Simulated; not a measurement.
# ZnSe (Stilleite, F-43m): modes against uniaxial strain along [110], part 2 of 3

Wanted: the shifts of the zone-centre modes of ZnSe (Stilleite, F-43m) with strain.

DFT PBE, scalar-relativistic, plane waves, PAW; PAW set soft_1.

So far. Step 3 (Tight relaxation): The forces vanish by symmetry and the pressure is 0.007 GPa, within the tolerances set. The cell now holds 23.55 Å³/atom.

## 4. Zone-centre response at rest

The modes at rest are the reference of the series, and the response to a field gives the dielectric tensor and the Born charges.

input.yaml

```yaml
crystal:
  lattice:
    - [0.0, 2.8663144936, 2.8663144936]
    - [2.8663144936, 0.0, 2.8663144936]
    - [2.8663144936, 2.8663144936, 0.0]
  atoms:
    - { symbol: Zn, position: [0.0, 0.0, 0.0] }
    - { symbol: Se, position: [0.75, 0.75, 0.75] }
kpoints:
  mp_grid: { grid: [12, 12, 12] }
hamiltonian:
  xc: pbe
  pseudopotentials: { kind: paw, paw: { folder: soft_1 } }
scf:
  occupations: { method: fixed }
output:
  eigenvalues: true
phonons:
  method: dfpt
  dielectric: true
  rigid_motions: translations
```

On the command line:

```
> dft run input.yaml --threads 4 --pin off --max-ram 10240MiB --backend cpu --events-out ev --progress --plain --runs-dir out
```

Numbers of over 12 decimals in the logs are rounded to 6 here.

The program printed:

```text
[...]
Crystal: 2 atoms, lattice volume = 47.098 Å³
Basis set: ecut = 420 eV, 941 PW (Γ), exchange–correlation on 60×60×60 points (8 copies of the dense FFT grid, shifted against one another)
Bands: 18, of which v1, the nominal top of the filled ones, is band 14 counted from 1 (13 counted from 0)
Symmetry: 24 space group operations
k-points: 280 of 1728 (irreducible under 4 space group operations, time reversal used)
[...]
SCF iter   1: F=—  HF=-8789.892907 eV  |F-HF|=—  |Δ(HF+E_count)|=         —  Δρ=6.11e-2  dr2=1.08e0  ethr=3.10e-3  ⟨swp⟩=4.4  Hψ=24395  notcnv=0  defer=460
[...]
SCF iter  10: F=-8789.548652 eV  HF=-8789.548652 eV  |F-HF|=1.82e-12  |Δ(HF+E_count)|=  3.82e-11  Δρ=5.75e-8  dr2=1.38e-12  ethr=1.00e-12  ⟨swp⟩=8.5  Hψ=31602  notcnv=0
SCF 1 converged in 10 iterations: F = -8789.548652 eV  dr2 = 1.38e-12
[...]
NSCF: frozen V_eff on 1 k-points
DFPT response loops at Γ: preconditioner auto → none (the input reference at scf.mixing.eps_inf says where Resta's filter doesn't serve); β = 0.50; Broyden in place of MSR1
── the response to a field inside a basis, on 14×14×14 k-points: an SCF that follows is theirs, and a resumed run solves both again ──
Bands: 15, of which v1, the nominal top of the filled ones, is band 14 counted from 1 (13 counted from 0)
k-points: 280
[...]
Eigensolver: Dense (280 Hₖ)
SCF iter   1: F=—  HF=-8789.547325 eV  |F-HF|=—  |Δ(HF+E_count)|=         —  Δρ=2.28e-4  dr2=8.63e-6  ethr=1.00e-1
[...]
SCF iter   4: F=-8789.547324 eV  HF=-8789.547324 eV  |F-HF|=2.10e-8  |Δ(HF+E_count)|=   7.28e-6  Δρ=1.34e-5  dr2=4.43e-8  ethr=3.08e-8
SCF 1 converged in 4 iterations: F = -8789.547324 eV  dr2 = 4.43e-8
[...]
WARN: field response: ε∞ stands inside a basis, on 14×14×14 points; the force constants stand on the 12×12×12 k-mesh, whose period is 12.09 times the interband length at k = (0.0000, 0.0000, 0.0000), direct gap 1.150 eV, under 14: take them and everything formed from them as unconverged, and compare with a denser kpoints.mp_grid
SCF converged after 10 iterations
Free energy (F): -8789.548652 eV
[...]
Internal energy: -8789.548652 eV  (E = F + TS)
E sigma→0 (E₀):  -8789.548652 eV
Fermi energy:    6.088519 eV
[...]
--- Band table (eV; the first three rows and the last of 280) ---
  k-point 0: bands = [... 10 lower, 0.0052, 6.0885, 6.0885, 6.0885, 7.2385, 11.9063, 11.9063, 11.9063]
  k-point 1: bands = [... 10 lower, 0.0046, 5.3484, 6.0219, 6.0219, 7.8551, 11.8288, 12.0224, 12.0224]
  k-point 2: bands = [... 10 lower, 0.0038, 4.2256, 5.8513, 5.8513, 8.5173, 11.9240, 12.2913, 12.2913]
  k-point 279: bands = [... 10 lower, 0.2790, 1.5679, 3.4660, 3.5829, 11.4747, 11.5723, 12.9802, 13.8046]
--- Phonons (Γ-DFPT): 2 representative perturbations + reference, on 280 of 1728 k-points (Σ response iterations 6) ---
  k mesh reduced under 4 symmetry operations, with k and −k counted as one. Each operation leaves every solved perturbation unchanged. A smaller set is not considered because the run solves the response to a homogeneous field
  ASR residual: 2.946e-5 → 0.000e0 eV/Å²; symmetrization residual: 2.550e-6 eV/Å²
  ASR residual per site (eV/Å²): 3.61e-6 2.95e-5
  Γ frequencies (cm⁻¹): 0.00 0.00 0.00 194.64 194.64 194.64
  ε∞ (high-frequency dielectric tensor):
        7.361697     0.000000     0.000000
        0.000000     7.361697     0.000000
        0.000000     0.000000     7.361697
  ε⁰ (static dielectric tensor: ions relaxed, cell fixed):
       10.763085     0.000000     0.000000
        0.000000    10.763085    -0.000000
        0.000000    -0.000000    10.763085
  ε⁰ − ε∞ (ionic part):
        3.401388     0.000000     0.000000
        0.000000     3.401388    -0.000000
        0.000000    -0.000000     3.401388
  softest optical mode at Γ: 194.64 cm⁻¹; the repairs (sum rule, projections) moved no ω² at Γ by more than (0.41 cm⁻¹)²
  Born effective charges Z* (e; rows j = field, columns β = displacement):
    site 0:
         2.10036    0.00000   -0.00000
         0.00000    2.10036    0.00000
         0.00000    0.00000    2.10036
    site 1:
        -2.10036   -0.00000    0.00000
        -0.00000   -2.10036   -0.00000
        -0.00000   -0.00000   -2.10036
  Z* charge neutrality: 6.244e-4 e pre-enforcement
  solved inside a basis spanned on kpoints, on 14×14×14 k-points transformed towards the longest dipole: ε∞ is read to err by 2.0e-2, Z* by 1.7e-2 e (field_mesh: kpoints solves on kpoints); Z* is corrected for what the basis lacks
  optical modes at Γ without the LO–TO term, one row a degenerate level:
      ω (cm⁻¹)  modes    IR ((D/Å)²/amu)
        194.64      3             8.5365
  optical modes at Γ + LO–TO along q̂ = [1.0000, 0.0000, 0.0000]:
      ω (cm⁻¹)  modes    IR ((D/Å)²/amu)
        194.64      2             5.6910
        235.35      1             2.8455
  optical modes at Γ + LO–TO along q̂ = [0.0000, 1.0000, 0.0000]:
      ω (cm⁻¹)  modes    IR ((D/Å)²/amu)
        194.64      2             5.6910
        235.35      1             2.8455
  optical modes at Γ + LO–TO along q̂ = [0.0000, 0.0000, 1.0000]:
      ω (cm⁻¹)  modes    IR ((D/Å)²/amu)
        194.64      2             5.6910
        235.35      1             2.8455
```

Run time: 47 s. Hardware: 4 threads of Arm Neoverse V2, shared host; peak memory 1.4 GiB.

In the SCF lines HF is the Harris–Foulkes energy and dr2 the Hartree energy of the density residual, in eV; the loop may stop once dr2 is under the threshold and the program's other checks hold. Hψ counts applications of the Hamiltonian.

Numbers from this step:

| Property | Result |
| --- | --- |
| sum-rule residual before enforcement | 2.95e-5 eV/Å² |
| miss of the charge sum rule | 6.24e-4 e |
| estimated error of the dielectric tensor | 0.02015 |
| estimated error of the Born charges | 0.01689 e |
| point group | -43m |
| highest optical mode at the zone centre (no LO-TO term) | 194.6 cm⁻¹ |
| lowest optical zone-centre mode | 194.6 cm⁻¹ |
| mean high-frequency dielectric constant | 7.362 |
| largest Born charge (third of the trace) | 2.100 e |
| mean static dielectric constant | 10.76 |
| top of the zone-centre spectrum with the field | 235.3 cm⁻¹ |

Without the LO-TO term. Patterns of degenerate modes are one choice out of their space. Modes at Γ, with each element's share of the kinetic energy:

```tsv
mode	frequency (cm⁻¹)	symmetry	Zn %	Se %
1	0.0	acoustic	45	55
2	0.0	acoustic	45	55
3	0.0	acoustic	45	55
4	194.6	T2	55	45
5	194.6	T2	55	45
6	194.6	T2	55	45
```

Displacements in mode 5 (194.6 cm⁻¹), the largest set to 1:
```
Zn1  0.00  1.00  0.00
Se2  0.00 -0.83  0.00
```

Optical modes at the zone centre, without and with the macroscopic field of the longitudinal modes; each column is sorted by frequency, so a row need not hold one and the same mode. Modes with and without the field, by row:

```tsv
rank among optical modes	no field (cm⁻¹)	q along (1, 0, 0) (cm⁻¹)
1	194.6	194.6
2	194.6	194.6
3	194.6	235.3
```

Born charge (rows field, columns displacement) (e), principal values of the symmetric part by kind of site:

```tsv
atom	atoms with these values	low	middle	high	mean
Zn1	1	2.10	2.10	2.10	2.10
Se2	1	-2.10	-2.10	-2.10	-2.10
```

In full for Zn1:

```
2.10 0.00 0.00
0.00 2.10 0.00
0.00 0.00 2.10
```

High-frequency dielectric tensor:

```
7.36 0.00 0.00
0.00 7.36 0.00
0.00 0.00 7.36
```

Static dielectric tensor (ions relaxed, fixed cell):

```
10.76  0.00  0.00
 0.00 10.76  0.00
 0.00  0.00 10.76
```

Transverse modes. Infrared lines, with heights relative to the strongest:

```tsv
position (cm⁻¹)	label	relative intensity
195	T2	100
```

Before it was imposed, the acoustic sum rule was missed by 2.9e-5 eV/Å² and the charge sum rule by 6.2e-4 e. Small misses are needed for a sound result but don't prove that mesh and cutoff are converged. The lowest optical mode is real, 195 cm⁻¹.

The log warns of the k mesh: “the force constants stand on the 12×12×12 k-mesh, whose period is 12.09 times the interband length at k = (0.0000, 0.0000, 0.0000), direct gap 1.150 eV, under 14: take them and everything formed from them as unconverged”. So the frequencies of this run count as unconverged too.

## 5. A member of the series: uniaxial strain of +4 % along [110]

The cell takes a uniaxial strain of +4 % along [110]. The strained length and the angles are held, while the rest of the cell and the atoms relax.

input.yaml

```yaml
crystal:
  lattice:
    - [0.0568250447, 2.9241420287, 2.816779751]
    - [2.9241420287, 0.0568250447, 2.816779751]
    - [2.9809670732, 2.9809670732, -2.0e-10]
  atoms:
    - { symbol: Zn, position: [-0.0022496416, -0.0022496416, 0.0022496416] }
    - { symbol: Se, position: [0.7522496416, 0.7522496416, 0.7477503584] }
  conventional_axes: [[0, 0, 1], [1, -1, 0], [1, 1, -1]]
kpoints:
  mp_grid: { grid: [12, 12, 12] }
hamiltonian:
  xc: pbe
  pseudopotentials: { kind: paw, paw: { folder: soft_1 } }
scf:
  occupations: { method: gaussian, width: 0.02 }
output:
  forces: true
  stress: true
  eigenvalues: true
relax:
  adjacent_minimum: "off"
  f_tol: 0.001
  max_steps: 60
  cell: { stress_tol: 0.01, fix: [a, angles] }
```

The program printed:

```text
[...]
Crystal: 2 atoms, lattice volume = 48.152 Å³
Basis set: ecut = 420 eV, 937 PW (Γ), exchange–correlation on 60×60×60 points (8 copies of the dense FFT grid, shifted against one another)
Bands: 18, of which v1, the nominal top of the filled ones, is band 14 counted from 1 (13 counted from 0)
Symmetry: 4 space group operations
[...]
k-points: 280 of 1728 (time reversal used)
[...]
k-point 279: bands = [... 10 lower, 0.0233, 1.5087, 3.5597, 3.9123, 8.6798, 9.2733, 16.4924, 16.7247]
--- Relaxed structure (4 steps of the walk, 4 accepted, 1 SCFs on fresh bases) ---
[...]
cell:  # Å, volume = 47.8719 Å³
    - [0.056552, 2.924415, 2.799851]
    - [2.924415, 0.056552, 2.799851]
    - [2.980967, 2.980967, -2.0582895000346434e-10]
  atoms:
    - { symbol: Zn, position: [-0.00293272, -0.00293272, 0.00293272] }
    - { symbol: Se, position: [0.752933, 0.752933, 0.747067] }
[key lines of the parts left out:]
SCF converged after 6 iterations
Free energy (F): -8789.532463 eV
Fermi energy:    6.452481 eV
P = ⅓ Tr σ = -0.9063 GPa (-9.063 kbar)
```

It took 25 s on 4 threads; peak memory 0.59 GiB; 99 s of CPU time.

Relaxation path:

```tsv
step	energy less that of the first step (eV)	largest force component (eV/Å)	pressure (GPa)	volume (Å³)
1	0.0000	0.0315	-1.18	48.15
2	-0.0005	0.0143	-0.97	47.94
3	-0.0006	0.0005	-0.90	47.87
4	-0.0006	0.0000	-0.91	47.87
5*	-0.0005	0.0000	-0.91	47.87
```

Relaxation steps marked * repeat the geometry before them on a plane-wave basis chosen anew for their cell, so energy and pressure can jump there.

The run keeps the 4 symmetry operations that it works with, so distortions that break them were not tested.

```tsv
conventional cell, symmetrised	before	after	change
a (Å)	4.055	4.056	+0.0 %
b (Å)	4.216	4.216	-0.0 %
c (Å)	5.634	5.600	-0.6 %
volume (Å³/atom)	24.08	23.94	-0.6 %
```

Final coordinates:

```xyz
2
Lattice="0.0566 2.9244 2.7999 2.9244 0.0566 2.7999 2.9810 2.9810 0.0000" Properties=species:S:1:pos:R:3 pbc="T T T"
Zn    0.0000    0.0000   -0.0164
Se    4.4715    4.4715    4.2162
```

This step gave:

- pressure: -0.9063 GPa
- gap on the k-mesh: 0.9950 eV
- volume per atom: 23.94 Å³

The largest force component left is 0.023 meV/Å.

## 6. Zone-centre modes of the member: uniaxial strain of +4 % along [110]

The zone-centre modes follow for uniaxial strain of +4 % along [110].

input.yaml, the sections that differ from step 5:

```yaml
crystal:
  lattice:
    - [0.0565517582, 2.9244153152, 2.7998512222]
    - [2.9244153152, 0.0565517582, 2.7998512222]
    - [2.9809670732, 2.9809670732, -2.0e-10]
  atoms:
    - { symbol: Zn, position: [-0.0029327163, -0.0029327163, 0.0029327163] }
    - { symbol: Se, position: [0.7529327163, 0.7529327163, 0.7470672837] }
scf:
  occupations: { method: fixed }
output:
  eigenvalues: true
phonons:
  method: dfpt
# kpoints, hamiltonian: as in step 5
# relax: removed
```

The program printed:

```text
zone centre: on kpoints.mp_grid the ground state, and the responses unless they are solved on pairs of k-points, stand on 476 of the mesh's 1728 k-points, reduced under 2 symmetry operations, with k and −k counted as one. Each operation leaves every solved displacement unchanged or reverses it
[...]
Crystal: 2 atoms, lattice volume = 47.872 Å³
Basis set: ecut = 420 eV, 937 PW (Γ), exchange–correlation on 60×60×60 points (8 copies of the dense FFT grid, shifted against one another)
Bands: 18, of which v1, the nominal top of the filled ones, is band 14 counted from 1 (13 counted from 0)
Symmetry: 4 space group operations
k-points: 476 of 1728 (irreducible under 2 space group operations, time reversal used)
[...]
SCF iter   1: F=—  HF=-8789.881414 eV  |F-HF|=—  |Δ(HF+E_count)|=         —  Δρ=6.09e-2  dr2=1.10e0  ethr=3.10e-3  ⟨swp⟩=4.2  Hψ=40917  notcnv=0  defer=811
[...]
SCF iter  10: F=-8789.532463 eV  HF=-8789.532463 eV  |F-HF|=2.00e-11  |Δ(HF+E_count)|=  1.15e-10  Δρ=1.63e-7  dr2=1.11e-11  ethr=1.00e-12  ⟨swp⟩=8.7  Hψ=52911  notcnv=0
SCF 1 converged in 10 iterations: F = -8789.532463 eV  dr2 = 1.11e-11
[...]
SCF converged after 10 iterations
Free energy (F): -8789.532463 eV
[...]
Internal energy: -8789.532463 eV  (E = F + TS)
E sigma→0 (E₀):  -8789.532463 eV
Fermi energy:    5.954981 eV
[...]
--- Band table (eV; the first three rows and the last of 476) ---
  k-point 0: bands = [... 10 lower, -0.1661, 5.7473, 5.9230, 5.9550, 6.9500, 11.5187, 11.7169, 11.9349]
  k-point 1: bands = [... 10 lower, -0.1671, 5.0667, 5.8463, 5.8560, 7.5769, 11.5040, 11.7886, 12.0327]
  k-point 2: bands = [... 10 lower, -0.1685, 3.9677, 5.6835, 5.7029, 8.2776, 11.5688, 12.1098, 12.2437]
  k-point 475: bands = [... 10 lower, 0.0233, 1.5087, 3.5597, 3.9123, 8.6798, 9.2733, 16.4924, 16.7247]
[...]
ASR residual: 6.338e-5 → 0.000e0 eV/Å²; symmetrization residual: 7.593e-6 eV/Å²
  ASR residual per site (eV/Å²): 6.34e-5 6.28e-5
  Γ frequencies (cm⁻¹): 0.00 0.00 0.00 181.68 187.86 195.14
  non-analytic LO–TO correction: not included (Born effective charges unavailable; polar crystals: no LO–TO splitting at Γ)
```

Wall time 47 s (4 threads); peak memory 1.4 GiB.

This step gave:

* sum-rule residual before enforcement: 6.34e-5 eV/Å²
* point group: mm2
* highest optical mode at the zone centre (no LO-TO term): 195.1 cm⁻¹
* lowest optical zone-centre mode: 181.7 cm⁻¹

Without the LO-TO term. Patterns of degenerate modes are one choice out of their space. Modes at Γ, with each element's share of the kinetic energy:

```tsv
mode	frequency (cm⁻¹)	symmetry	Zn %	Se %
1	0.0	acoustic	45	55
2	0.0	acoustic	45	55
3	0.0	acoustic	45	55
4	181.7	B2	55	45
5	187.9	A1	55	45
6	195.1	B1	55	45
```

Displacements in mode 4 (181.7 cm⁻¹), the largest set to 1:
```
Zn1  1.00  1.00  0.00
Se2 -0.83 -0.83  0.00
```

Displacements in mode 6 (195.1 cm⁻¹), the largest set to 1:
```
Zn1 -1.00  1.00  0.00
Se2  0.83 -0.83  0.00
```

Without the LO-TO term the lowest optical mode is real, 182 cm⁻¹, and the highest lies at 195.1 cm⁻¹.

## 7. Relaxation of a member: uniaxial strain of -4 % along [110]

The cell takes a uniaxial strain of -4 % along [110]. The strained length and the angles are held, while the rest of the cell and the atoms relax.

input.yaml

```yaml
crystal:
  lattice:
    - [-0.0574622891, 2.809124203, 2.9145745812]
    - [2.809124203, -0.0574622891, 2.9145745812]
    - [2.751661914, 2.751661914, 0.0]
  atoms:
    - { symbol: Zn, position: [0.0025242154, 0.0025242154, -0.0025242154] }
    - { symbol: Se, position: [0.7474757846, 0.7474757846, 0.7525242154] }
  conventional_axes: [[0, 0, 1], [1, -1, 0], [1, 1, -1]]
kpoints:
  mp_grid: { grid: [12, 12, 12] }
hamiltonian:
  xc: pbe
  pseudopotentials: { kind: paw, paw: { folder: soft_1 } }
scf:
  occupations: { method: gaussian, width: 0.02 }
output:
  forces: true
  stress: true
  eigenvalues: true
relax:
  adjacent_minimum: "off"
  f_tol: 0.001
  max_steps: 60
  cell: { stress_tol: 0.01, fix: [a, angles] }
```

The program printed:

```text
[...]
Crystal: 2 atoms, lattice volume = 45.980 Å³
Basis set: ecut = 420 eV, 905 PW (Γ), exchange–correlation on 60×60×54 points (8 copies of the dense FFT grid, shifted against one another)
Bands: 18, of which v1, the nominal top of the filled ones, is band 14 counted from 1 (13 counted from 0)
Symmetry: 4 space group operations
[...]
k-points: 280 of 1728 (time reversal used)
[...]
--- Relaxed structure (4 steps of the walk, 4 accepted, 1 SCFs on fresh bases) ---
[...]
cell:  # Å, volume = 46.2308 Å³
    - [-0.057616, 2.809278, 2.930183]
    - [2.809278, -0.057616, 2.930183]
    - [2.751661914, 2.751661914, 4.720526949251942e-11]
  atoms:
    - { symbol: Zn, position: [0.00341745, 0.00341745, -0.00341745] }
    - { symbol: Se, position: [0.746583, 0.746583, 0.753417] }
[key lines of the parts left out:]
SCF converged after 8 iterations
Free energy (F): -8789.530016 eV
Fermi energy:    7.021929 eV
P = ⅓ Tr σ = 1.0657 GPa (10.657 kbar)
```

The job ended after 26 s (4 threads; peak memory 0.58 GiB; 100 s of CPU time).

(Part 2 of 3 ends here.)

[Logs are printed without paths, hosts, clocks, repeated set-up lines and the standing remarks that a program may print on its own settings, such as how far it seeks lower states.]

[Hosts, paths, dates, database ids (printed as entryN), source tags and the programs' standing remarks are cut or masked in the printed files.]
